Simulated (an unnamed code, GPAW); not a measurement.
# Polarisability and absorbance of two-dimensional ZrF (model structure), part 3 of 3

A sheet has no bulk dielectric constant, so the results for ZrF (model structure) are given per area. The cell was made here by substitution or stacking, whether or not such a phase is known. The cell is first relaxed with the unnamed code.

GPAW 26.7.0; DFT, RPBE, plane-wave PAW (GPAW data sets), scalar-relativistic, RPA, optical limit.

So far. Step 3 (Ground state): There are states at the Fermi level within the smearing, so the occupations stay smeared and the carriers get a Drude term.

## 5. Dielectric function, RPA (continued)

Some rows of df_x.csv (energy; Re and Im without local fields; Re and Im with them):

```text
0.000000, 446.537489, 0.000000, 446.290577, 0.000000
0.460735, 5.622738, 8.021967, 5.432037, 7.861221
0.943989, 4.507684, 6.347781, 4.464874, 6.194650
1.451455, 3.984900, 5.110972, 3.969850, 5.003799
1.984998, 3.477700, 4.011093, 3.369077, 3.948116
2.546682, 3.931160, 4.907281, 4.168145, 4.580352
3.138794, 2.934148, 11.044993, 3.961345, 10.360184
3.763875, -2.293356, 4.122636, -2.312449, 3.987424
4.424758, -0.988119, 2.483638, -0.968565, 2.526840
5.124608, 0.560355, 2.802832, 0.456808, 2.777720
5.866977, -1.226319, 2.160823, -1.249065, 2.290220
6.655862, -0.239179, 1.518558, -0.275313, 1.576464
7.495775, -0.146890, 0.936012, -0.360101, 0.917627
8.391833, -0.161743, 1.083652, -0.199098, 1.031326
9.349861, 0.084709, 1.156742, 0.067435, 1.140752
10.376517, -0.419773, 1.829514, -0.446718, 1.819427
11.479449, -0.920395, 1.300672, -0.923085, 1.295434
12.667487, -0.717261, 0.526920, -0.761438, 0.529171
13.950874, -0.482955, 0.433601, -0.532515, 0.442058
15.341572, -0.272036, 0.337514, -0.330245, 0.330813
```

The absorbance of the free sheet, E ∥ x has structure finer than the step of the table below, so its rows give means over 0.5 eV, whole bins alone (the curve runs from 0.305 to 16.5 eV). Peaks (eV: height): 3.26: 19.6, 5.32: 11.1, 6.76: 7.23, 10.45: 10.8.

The absorbance of the free sheet, E ∥ x by photon energy; means over each step:

```
photon energy (eV)  absorbance of the free sheet, E ∥ x (%)
               1.0                                     3.62
               1.5                                     4.54
               2.0                                     5.00
               2.5                                     6.77
               3.0                                     13.6
               3.5                                     13.1
               4.0                                     7.68
               4.5                                     6.65
               5.0                                     7.38
               5.5                                     9.49
               6.0                                     6.95
               6.5                                     5.19
               7.0                                     5.81
               7.5                                     4.62
               8.0                                     5.40
               8.5                                     5.19
               9.0                                     6.60
               9.5                                     7.07
              10.0                                     10.1
              10.5                                     10.3
              11.0                                     8.57
              11.5                                     8.39
              12.0                                     6.37
              12.5                                     4.58
              13.0                                     4.18
              13.5                                     3.85
              14.0                                     3.63
              14.5                                     3.17
              15.0                                     3.13
              15.5                                     3.37
              16.0                                     3.98
```

The Im polarisability per area has structure finer than the step of the table below, so its rows give means over 0.5 eV, whole bins alone (the curve runs from 0.305 to 16.5 eV). Peaks (eV: height): E ∥ x 3.26: 11.9, 5.32: 3.68; E ∥ z 13.17: 0.377.

Im polarisability per area against photon energy; means over each step:

```
photon energy (eV)  E ∥ x (Å)  E ∥ z (Å)
               1.0       5.95     6.7e-4
               1.5       5.00    0.00178
               2.0       4.15    0.00412
               2.5       4.57    0.00693
               3.0       8.28    0.00868
               3.5       7.00     0.0120
               4.0       3.29     0.0186
               4.5       2.49     0.0270
               5.0       2.50     0.0216
               5.5       3.02     0.0327
               6.0       1.97     0.0371
               6.5       1.32     0.0483
               7.0       1.39     0.0709
               7.5       1.02     0.0690
               8.0       1.12     0.0928
               8.5       1.01     0.0738
               9.0       1.24     0.0779
               9.5       1.26      0.112
              10.0       1.78      0.149
              10.5       1.73      0.178
              11.0       1.34      0.170
              11.5       1.26      0.166
              12.0      0.895      0.208
              12.5      0.605      0.281
              13.0      0.528      0.344
              13.5      0.467      0.317
              14.0      0.423      0.282
              14.5      0.355      0.305
              15.0      0.339      0.370
              15.5      0.353      0.373
              16.0      0.407      0.392
```

The Re polarisability per area by photon energy:

```
photon energy (eV)  E ∥ x (Å)  E ∥ z (Å)
               0.5       5.54      0.387
               1.0       4.29      0.389
               1.5       3.80      0.393
               2.0       3.43      0.395
               2.5       4.11      0.399
               3.0       4.71      0.405
               3.5      -3.46      0.409
               4.0      -1.81      0.422
               4.5     -0.869      0.409
               5.0      0.147      0.424
               5.5      -1.32      0.441
               6.0      -1.41      0.434
               6.5     -0.539      0.465
               7.0     -0.807      0.447
               7.5     -0.355      0.459
               8.0     -0.313      0.468
               8.5     -0.129      0.455
               9.0    -0.0539      0.493
               9.5      0.210      0.521
              10.0    -0.0109      0.523
              10.5     -0.621      0.509
              11.0     -0.743      0.480
              11.5     -0.930      0.532
              12.0      -1.02      0.561
              12.5     -0.883      0.559
              13.0     -0.686      0.522
              13.5     -0.646      0.432
              14.0     -0.538      0.467
              14.5     -0.488      0.531
              15.0     -0.377      0.516
              15.5     -0.298      0.496
              16.0     -0.289      0.490
              16.5     -0.328      0.585
```

## 6. Outcome

| Property | Result |
| --- | --- |
| strongest absorbance peak | 3.26 eV |
| peak absorbance | 19.6 % |

What this shows: At this level (RPBE, RPA) the ZrF sheet is metallic or nearly so and absorbs 5.6 % of green light at normal incidence. In the base run the highest peak of the absorbance, the carriers’ rise at the lowest energies apart, is 19.6 % of normally incident light, at 3.26 eV (E ∥ x, up to 17 eV). The carriers' damping of 0.05 eV is typed, not computed; it shapes the response at the lowest energies. The run has no spin polarisation; magnetic order or correlation, untested here, could change the spectrum. The sum runs over mesh points, so small or evenly spaced maxima can still be ripples of the mesh. The curves end at 17 eV, about where the summed bands run out. GPAW gives the polarisability directly, with the Coulomb interaction cut off across the sheet. In this version of GPAW the matrix elements of the optical limit are incomplete, which can lower ε − 1 by up to a tenth where first-row anions or d states rule, and shift it by more in d metals. GPAW's carrier term has the form −ωp²/(ω + i·rate)², which damps like twice the rate and fails at low energy, so the curves leave the lowest energies out.

Wall times in the study that this comes from, which may hold more runs than are used here (RPBE, ZrF, 4 atoms), on 1 thread of Arm Neoverse V1, shared host:

| program | run | k-mesh | cutoff | wall time |
| --- | --- | --- | --- | --- |
| unnamed code | cell relaxation | 9×9×1 | 420 eV | 81 s |

Each time is that of one step. Some steps read the files of earlier runs, which need not all be listed here.

[Machine, clock and banner lines and Python warnings are left out of the logs.]

[Logs are printed without paths, hosts, clocks, repeated set-up lines and the standing remarks that a program may print on its own settings, such as how far it seeks lower states.]

[Hosts, paths, dates, database ids (printed as entryN), source tags and the programs' standing remarks are cut or masked in the printed files.]
